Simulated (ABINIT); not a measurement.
**CdSe (F-43m): G0W0 in ABINIT against the bands in the screening**

Wanted: the cheapest bands in the screening that holds the gap of CdSe (F-43m).

Main program and level: ABINIT 10.8.3; PBE and many-body steps on it, plane waves.

## 1. The structure

The structure is cubic, space group F-43m (No. 216). The conventional cell has a = 6.141 Å, b = 6.141 Å, c = 6.141 Å, α = 90.00°, β = 90.00°, γ = 90.00°. Nearest to Cd lie 4 Se at 2.66 Å. Se has 4 Cd at 2.66 Å nearest. Farther neighbours and most contacts between anions are not listed.

Structure file:

```cif
data_structure
_symmetry_space_group_name_H-M 'F-43m'
_symmetry_Int_Tables_number 216
_cell_length_a 6.1405
_cell_length_b 6.1405
_cell_length_c 6.1405
_cell_angle_alpha 90.000
_cell_angle_beta 90.000
_cell_angle_gamma 90.000
_cell_volume 231.54
loop_
_atom_site_label
_atom_site_type_symbol
_atom_site_symmetry_multiplicity
_atom_site_Wyckoff_symbol
_atom_site_fract_x
_atom_site_fract_y
_atom_site_fract_z
_atom_site_occupancy
Cd1 Cd 4 a 0.00000 0.00000 0.00000 1
Se1 Se 4 c 0.25000 0.25000 0.25000 1
```

The cell and positions are those that the Materials Project relaxed with its own functionals (PBE, PBE+U or r2SCAN), kept fixed.

## 2. Screening, 4×4×4 mesh, 26 bands, screening to 130.6 eV

This step: ABINIT 10.8.3; RPA screening on PBE, plane waves, norm-conserving pseudopotentials.

The RPA dielectric matrix is built and inverted for each q.

File run.abi:

```
acell 3*1.0 Angstrom
rprim 
  -0.000000000000 3.070271198600 3.070271198600
  3.070271198600 -0.000000000000 3.070271198600
  3.070271198600 3.070271198600 -0.000000000000
ntypat 2
znucl 48 34
natom 2
typat 1 2
xred 
  0.000000000000 0.000000000000 0.000000000000
  0.750000000000 0.750000000000 0.750000000000
pp_dirpath "pseudos"
pseudos "Cd.upf, Se.upf"
ecut 47
ngkpt 4 4 4
nshiftk 1
shiftk 0 0 0
kptopt 1
chksymbreak 0
istwfk *1
occopt 1
irdwfk 1
optdriver 3
nband 26
ecuteps 4.8
inclvkb 2
awtr 1
symchi 1
indata_prefix "in"
outdata_prefix "out"
tmpdata_prefix "tmp"
```

On the command line:

```sh
$ OMP_NUM_THREADS=1 mpirun -n 8 abinit run.abi > log
```

The program printed:

```text
.Version 10.8.3 of ABINIT. v10.8.2 released Aug 2026.

 Symmetries : space group F-4 3 m (#216); Bravais cF (face-center cubic)
[... echo of the input left out ...]
== DATASET  1 ==================================================================
-   mpi_nproc: 8, omp_nthreads: 1 (-1 if OMP is not activated)

--- !DatasetInfo
iteration_state: {dtset: 1, }
dimensions: {natom: 2, nkpt: 8, mband: 26, nsppol: 1, nspinor: 1, nspden: 1, mpw: 6030, }
cutoff_energies: {ecut:  47.0, pawecutdg:  -1.0, }
electrons: {nelect:   3.60000000E+01, charge:   0.00000000E+00, occopt:   1.00000000E+00, tsmear:   1.00000000E-02, }

 SCREENING: Calculation of the susceptibility and dielectric matrices

 Based on a program developped by R.W. Godby, V. Olevano, G. Onida, and L. Reining.
 Incorporated in ABINIT by V. Olevano, G.-M. Rignanese, and M. Torrent.
.Using double precision arithmetic ; gwpc =  8

[... cell and pseudopotentials left out ...]
--------------------------------------------------------------------------------

 ==== K-mesh for the wavefunctions ====
 Number of points in the irreducible wedge :     8
[... list of points left out ...]
 Together with 24 symmetry operations and time-reversal symmetry
 yields    64 points in the full Brillouin Zone.

 ==== Q-mesh for the screening function ====
 Number of points in the irreducible wedge :     8
[... list of points left out ...]
 Together with 24 symmetry operations and time-reversal symmetry
 yields    64 points in the full Brillouin Zone.

 setmesh: FFT mesh size selected  =    36x   36x   36
          total number of points  =        46656

 vcoul_init : cutoff-mode = AUXILIARY_FUNCTION
 q-points for optical limit:   1
     1)      0.000010    0.000020    0.000030

- screening: taking advantage of time-reversal symmetry
- Maximum band index for partially occupied states nbvw = 18
- Remaining bands to be divided among processors   nbcw = 8
- Number of bands treated by each node ~1

 Number of electrons calculated from density =   36.0000; Expected =   36.0000
 average of density, n =  0.092161
 r_s =    1.3734
 omega_plasma =   29.2839 [eV]

 calculating chi0 at frequencies [eV] :
  1    0.000000E+00    0.000000E+00
  2    0.000000E+00    2.928387E+01

--------------------------------------------------------------------------------
  q-point number  1        q = ( 0.000000, 0.000000, 0.000000) [r.l.u.]
--------------------------------------------------------------------------------
[... chi0 elements left out ...]
 For q-point:  0.000010 0.000020 0.000030
  dielectric constant =  54.7652
  dielectric constant without local fields =  57.3758

  Average fulfillment of the sum rule on Im[epsilon] for q-point    1 :      8.35  [%]
[... wings left out ...]
  q-point number  2        q = ( 0.250000, 0.000000, 0.000000) [r.l.u.]
--------------------------------------------------------------------------------
[... chi0 elements left out ...]
  Average fulfillment of the sum rule on Im[epsilon] for q-point    2 :     21.57  [%]

 [... 6 further q-points ...]
```

Run time: 9.7 s. Hardware: 8 MPI ranks of Arm Neoverse N1, shared host; peak memory 1.8 GiB; 77 s of CPU time.

This step gave:

- ε∞ with local fields, on this mesh, along the program's q direction: 54.77
- the same without local fields: 57.38
- plasma frequency: 29.28 eV
- plane waves in the screening matrix: 181

Local fields lower ε∞ by 5 %.

## 3. 26 bands

This step: G0W0 on PBE, plane waves, norm-conserving pseudopotentials.

run.abi, as its differences from that of step 2:

```diff
@@ -23,8 +23,15 @@
 irdwfk 1
-optdriver 3
-nband 26
+optdriver 4
+nband 85
+gwcalctyp 0
+ecutsigx 47
+symsigma 1
+nkptgw 1
+kptgw 
+  0.0000000000 0.0000000000 0.0000000000
+bdgw 
+  16 22
 ecuteps 4.8
-inclvkb 2
-awtr 1
-symchi 1
+irdscr 1
+ppmodel 1
 indata_prefix "in"
```

The program printed:

```text
.Version 10.8.3 of ABINIT. v10.8.2 released Aug 2026.

 Symmetries : space group F-4 3 m (#216); Bravais cF (face-center cubic)
[... echo of the input left out ...]
== DATASET  1 ==================================================================
-   mpi_nproc: 8, omp_nthreads: 1 (-1 if OMP is not activated)

--- !DatasetInfo
iteration_state: {dtset: 1, }
dimensions: {natom: 2, nkpt: 8, mband: 85, nsppol: 1, nspinor: 1, nspden: 1, mpw: 6030, }
cutoff_energies: {ecut:  47.0, pawecutdg:  -1.0, }
electrons: {nelect:   3.60000000E+01, charge:   0.00000000E+00, occopt:   1.00000000E+00, tsmear:   1.00000000E-02, }

 SIGMA: Calculation of the GW corrections

 Based on a program developped by R.W. Godby, V. Olevano, G. Onida, and L. Reining.
 Incorporated in ABINIT by V. Olevano, G.-M. Rignanese, and M. Torrent.
.Using double precision arithmetic ; gwpc =  8

[... cell and pseudopotentials left out ...]
--------------------------------------------------------------------------------

 ==== K-mesh for the wavefunctions ====
 Number of points in the irreducible wedge :     8
[... list of points left out ...]
 Together with 24 symmetry operations and time-reversal symmetry
 yields    64 points in the full Brillouin Zone.

 ==== Q-mesh for screening function ====
 Number of points in the irreducible wedge :     8
[... list of points left out ...]
 Together with 24 symmetry operations and time-reversal symmetry
 yields    64 points in the full Brillouin Zone.

 vcoul_init : cutoff-mode = AUXILIARY_FUNCTION
 q-points for optical limit:   1
     1)      0.000010    0.000020    0.000030
 setmesh: FFT mesh size selected  =    54x   54x   54
          total number of points  =       157464

 Number of electrons calculated from density =   36.0000; Expected =   36.0000
 average of density, n =  0.092161
 r_s =    1.3734
 omega_plasma =   29.2839 [eV]

 === KS Band Gaps ===
  >>>> For spin  1
   Minimum direct gap =   0.5475 [eV], located at k-point      :   0.0000  0.0000  0.0000
   Fundamental gap    =   0.5475 [eV], Top of valence bands at :   0.0000  0.0000  0.0000
                                       Bottom of conduction at :   0.0000  0.0000  0.0000
 SIGMA fundamental parameters:
 PLASMON POLE MODEL  1
 number of plane-waves for SigmaX                 5985
 number of plane-waves for SigmaC and W            181
 number of plane-waves for wavefunctions          5985
 number of bands                                    85
 number of independent spin polarizations            1
 number of spinorial components                      1
 number of k-points in IBZ                           8
 number of q-points in IBZ                           8
 number of symmetry operations                      24
 number of k-points in BZ                           64
 number of q-points in BZ                           64
 number of frequencies for dSigma/dE                 9
 frequency step for dSigma/dE [eV]                0.25
 number of omega for Sigma on real axis              0
 max omega for Sigma on real axis  [eV]           0.00
 zcut for avoiding poles [eV]                     0.10

 EPSILON^-1 parameters (SCR file):
 dimension of the eps^-1 matrix on file            181
 dimension of the eps^-1 matrix used               181
 number of plane-waves for wavefunctions          5985
 number of bands                                    26
 number of q-points in IBZ                           8
 number of frequencies                               2
 number of real frequencies                          1
 number of imag frequencies                          1

 matrix elements of self-energy operator (all in [eV])

 Perturbative Calculation

--- !SelfEnergy_ee
iteration_state: {dtset: 1, }
kpoint     : [   0.000,    0.000,    0.000, ]
spin       : 1
KS_gap     :    0.547
QP_gap     :    1.985
Delta_QP_KS:    1.438
data: !SigmaeeData |
     Band     E0 <VxcDFT>   SigX SigC(E0)      Z dSigC/dE  Sig(E)    E-E0       E
       16   3.690 -15.317 -18.955   2.560   0.776  -0.289 -16.153  -0.837   2.853
       17   3.690 -15.317 -18.955   2.560   0.776  -0.289 -16.153  -0.837   2.853
       18   3.690 -15.317 -18.955   2.560   0.776  -0.289 -16.153  -0.837   2.853
       19   4.238 -11.482  -8.054  -2.679   0.802  -0.246 -10.881   0.601   4.839
       20   9.634 -10.195  -5.524  -3.506   0.798  -0.254  -9.265   0.929  10.563
       21   9.634 -10.195  -5.524  -3.506   0.798  -0.254  -9.265   0.929  10.563
       22   9.634 -10.195  -5.524  -3.506   0.798  -0.254  -9.265   0.929  10.563

== END DATASET(S) ==============================================================
================================================================================

 -outvars: echo values of variables after computation  --------
           etotal      0.0000000000E+00
            nband          85
             nkpt           8
          spgroup         216
 [... the other variables as echoed above ...]

 Calculation completed.
```

The job ended after 7 s (8 MPI ranks; peak memory 1.4 GiB).

This step gave:

```yaml
g0w0_gap_on_the_points_computed: 1.986 eV
starting_gap_on_the_mesh: 0.5475 eV
k_of_the_valence_top: 0, 0, 0
k_of_the_conduction_bottom: 0, 0, 0
z_at_the_valence_top: 0.776
z_at_the_conduction_bottom: 0.802
least_direct_g0w0_gap_on_the_computed_points: 1.986 eV
```

## 4. Screening, 4×4×4 mesh, 33 bands, screening to 130.6 eV

This step: RPA screening on PBE, plane waves, norm-conserving pseudopotentials.

run.abi, as its differences from that of step 3:

```diff
@@ -23,15 +23,8 @@
 irdwfk 1
-optdriver 4
-nband 85
-gwcalctyp 0
-ecutsigx 47
-symsigma 1
-nkptgw 1
-kptgw 
-  0.0000000000 0.0000000000 0.0000000000
-bdgw 
-  16 22
+optdriver 3
+nband 33
 ecuteps 4.8
-irdscr 1
-ppmodel 1
+inclvkb 2
+awtr 1
+symchi 1
 indata_prefix "in"
```

The program printed:

```text
.Version 10.8.3 of ABINIT. v10.8.2 released Aug 2026.

 Symmetries : space group F-4 3 m (#216); Bravais cF (face-center cubic)
[... echo of the input left out ...]
== DATASET  1 ==================================================================
-   mpi_nproc: 8, omp_nthreads: 1 (-1 if OMP is not activated)

--- !DatasetInfo
iteration_state: {dtset: 1, }
dimensions: {natom: 2, nkpt: 8, mband: 33, nsppol: 1, nspinor: 1, nspden: 1, mpw: 6030, }
cutoff_energies: {ecut:  47.0, pawecutdg:  -1.0, }
electrons: {nelect:   3.60000000E+01, charge:   0.00000000E+00, occopt:   1.00000000E+00, tsmear:   1.00000000E-02, }

 SCREENING: Calculation of the susceptibility and dielectric matrices

 Based on a program developped by R.W. Godby, V. Olevano, G. Onida, and L. Reining.
 Incorporated in ABINIT by V. Olevano, G.-M. Rignanese, and M. Torrent.
.Using double precision arithmetic ; gwpc =  8

[... cell and pseudopotentials left out ...]
--------------------------------------------------------------------------------

 ==== K-mesh for the wavefunctions ====
 Number of points in the irreducible wedge :     8
[... list of points left out ...]
 Together with 24 symmetry operations and time-reversal symmetry
 yields    64 points in the full Brillouin Zone.

 ==== Q-mesh for the screening function ====
 Number of points in the irreducible wedge :     8
[... list of points left out ...]
 Together with 24 symmetry operations and time-reversal symmetry
 yields    64 points in the full Brillouin Zone.

 setmesh: FFT mesh size selected  =    36x   36x   36
          total number of points  =        46656

 vcoul_init : cutoff-mode = AUXILIARY_FUNCTION
 q-points for optical limit:   1
     1)      0.000010    0.000020    0.000030

- screening: taking advantage of time-reversal symmetry
- Maximum band index for partially occupied states nbvw = 18
- Remaining bands to be divided among processors   nbcw = 15
- Number of bands treated by each node ~1

 Number of electrons calculated from density =   36.0000; Expected =   36.0000
 average of density, n =  0.092161
 r_s =    1.3734
 omega_plasma =   29.2839 [eV]

 calculating chi0 at frequencies [eV] :
  1    0.000000E+00    0.000000E+00
  2    0.000000E+00    2.928387E+01

--------------------------------------------------------------------------------
  q-point number  1        q = ( 0.000000, 0.000000, 0.000000) [r.l.u.]
--------------------------------------------------------------------------------
[... chi0 elements left out ...]
 For q-point:  0.000010 0.000020 0.000030
  dielectric constant =  54.9648
  dielectric constant without local fields =  57.4563

  Average fulfillment of the sum rule on Im[epsilon] for q-point    1 :     15.19  [%]
[... wings left out ...]
  q-point number  2        q = ( 0.250000, 0.000000, 0.000000) [r.l.u.]
--------------------------------------------------------------------------------
[... chi0 elements left out ...]
  Average fulfillment of the sum rule on Im[epsilon] for q-point    2 :     27.28  [%]

 [... 6 further q-points ...]
```

Elapsed: 15 s, on 8 MPI ranks; peak memory 1.8 GiB; 2 min of CPU time.

This step gave:

- ε∞ with local fields, on this mesh, along the program's q direction: 54.96
- the same without local fields: 57.46
- plasma frequency: 29.28 eV
- plane waves in the screening matrix: 181

## 5. 33 bands

The self-energy is evaluated for the states that the input lists, and the levels follow from it, in one-shot runs by the linearised quasiparticle equation.

This step: G0W0 on PBE, plane waves, norm-conserving pseudopotentials.

run.abi, as its differences from that of step 4:

```diff
@@ -23,8 +23,15 @@
 irdwfk 1
-optdriver 3
-nband 33
+optdriver 4
+nband 85
+gwcalctyp 0
+ecutsigx 47
+symsigma 1
+nkptgw 1
+kptgw 
+  0.0000000000 0.0000000000 0.0000000000
+bdgw 
+  16 22
 ecuteps 4.8
-inclvkb 2
-awtr 1
-symchi 1
+irdscr 1
+ppmodel 1
 indata_prefix "in"
```

The program printed:

```text
.Version 10.8.3 of ABINIT. v10.8.2 released Aug 2026.

 Symmetries : space group F-4 3 m (#216); Bravais cF (face-center cubic)
[... echo of the input left out ...]
== DATASET  1 ==================================================================
-   mpi_nproc: 8, omp_nthreads: 1 (-1 if OMP is not activated)

--- !DatasetInfo
iteration_state: {dtset: 1, }
dimensions: {natom: 2, nkpt: 8, mband: 85, nsppol: 1, nspinor: 1, nspden: 1, mpw: 6030, }
cutoff_energies: {ecut:  47.0, pawecutdg:  -1.0, }
electrons: {nelect:   3.60000000E+01, charge:   0.00000000E+00, occopt:   1.00000000E+00, tsmear:   1.00000000E-02, }

 SIGMA: Calculation of the GW corrections

 Based on a program developped by R.W. Godby, V. Olevano, G. Onida, and L. Reining.
 Incorporated in ABINIT by V. Olevano, G.-M. Rignanese, and M. Torrent.
.Using double precision arithmetic ; gwpc =  8

[... cell and pseudopotentials left out ...]
--------------------------------------------------------------------------------

 ==== K-mesh for the wavefunctions ====
 Number of points in the irreducible wedge :     8
[... list of points left out ...]
 Together with 24 symmetry operations and time-reversal symmetry
 yields    64 points in the full Brillouin Zone.

 ==== Q-mesh for screening function ====
 Number of points in the irreducible wedge :     8
[... list of points left out ...]
 Together with 24 symmetry operations and time-reversal symmetry
 yields    64 points in the full Brillouin Zone.

 vcoul_init : cutoff-mode = AUXILIARY_FUNCTION
 q-points for optical limit:   1
     1)      0.000010    0.000020    0.000030
 setmesh: FFT mesh size selected  =    54x   54x   54
          total number of points  =       157464

 Number of electrons calculated from density =   36.0000; Expected =   36.0000
[...]
number of q-points in BZ                           64
 number of frequencies for dSigma/dE                 9
 frequency step for dSigma/dE [eV]                0.25
 number of omega for Sigma on real axis              0
 max omega for Sigma on real axis  [eV]           0.00
 zcut for avoiding poles [eV]                     0.10

 EPSILON^-1 parameters (SCR file):
 dimension of the eps^-1 matrix on file            181
 dimension of the eps^-1 matrix used               181
 number of plane-waves for wavefunctions          5985
 number of bands                                    33
 number of q-points in IBZ                           8
 number of frequencies                               2
 number of real frequencies                          1
 number of imag frequencies                          1

 matrix elements of self-energy operator (all in [eV])

 Perturbative Calculation

--- !SelfEnergy_ee
iteration_state: {dtset: 1, }
kpoint     : [   0.000,    0.000,    0.000, ]
spin       : 1
KS_gap     :    0.547
QP_gap     :    1.850
Delta_QP_KS:    1.302
data: !SigmaeeData |
     Band     E0 <VxcDFT>   SigX SigC(E0)      Z dSigC/dE  Sig(E)    E-E0       E
       16   3.690 -15.317 -18.955   2.520   0.780  -0.283 -16.189  -0.872   2.818
       17   3.690 -15.317 -18.955   2.520   0.780  -0.283 -16.189  -0.872   2.818
       18   3.690 -15.317 -18.955   2.520   0.780  -0.283 -16.189  -0.872   2.818
       19   4.238 -11.482  -8.054  -2.895   0.805  -0.242 -11.052   0.430   4.668
       20   9.634 -10.195  -5.524  -3.732   0.801  -0.248  -9.442   0.753  10.386
       21   9.634 -10.195  -5.524  -3.732   0.801  -0.248  -9.442   0.753  10.386
       22   9.634 -10.195  -5.524  -3.732   0.801  -0.248  -9.442   0.753  10.386

== END DATASET(S) ==============================================================
================================================================================

 -outvars: echo values of variables after computation  --------
           etotal      0.0000000000E+00
            nband          85
             nkpt           8
          spgroup         216
 [... the other variables as echoed above ...]

 Calculation completed.
```

The job ended after 7 s (8 MPI ranks; peak memory 1.4 GiB; 55 s of CPU time).

Numbers from this step:

| Property | Result |
| --- | --- |
| G0W0 gap on the points computed | 1.85 eV |
| starting gap on the mesh | 0.5475 eV |
| k of the valence top | 0, 0, 0 |
| k of the conduction bottom | 0, 0, 0 |
| Z at the valence top | 0.78 |
| Z at the conduction bottom | 0.805 |
| least direct G0W0 gap on the computed points | 1.85 eV |

The gap on the mesh goes from 0.55 eV to 1.85 eV, a correction of +1.30 eV.

[end of part 1 of 2]

[Paths, hosts, dates, memory and timing lines, banners, echoed tables and standing remarks are left out of the program output.]

[Logs are printed without paths, hosts, clocks, repeated set-up lines and the standing remarks that a program may print on its own settings, such as how far it seeks lower states.]

[Runs of the session that timed out or met a known fault of the program may be left out.]

[Hosts, paths, dates, database ids (printed as entryN), source tags and the programs' standing remarks are cut or masked in the printed files.]

[G0W0 gaps are taken among the corrected bands and points alone; a level outside them can change the order at an edge.]

[Where the unnamed code stands beside ABINIT at settings called matched, ABINIT's density can come from a denser mesh and the files from another edition; pairs whose starting gaps differed by over 0.03 eV were left out, so agreement reads better than it is.]
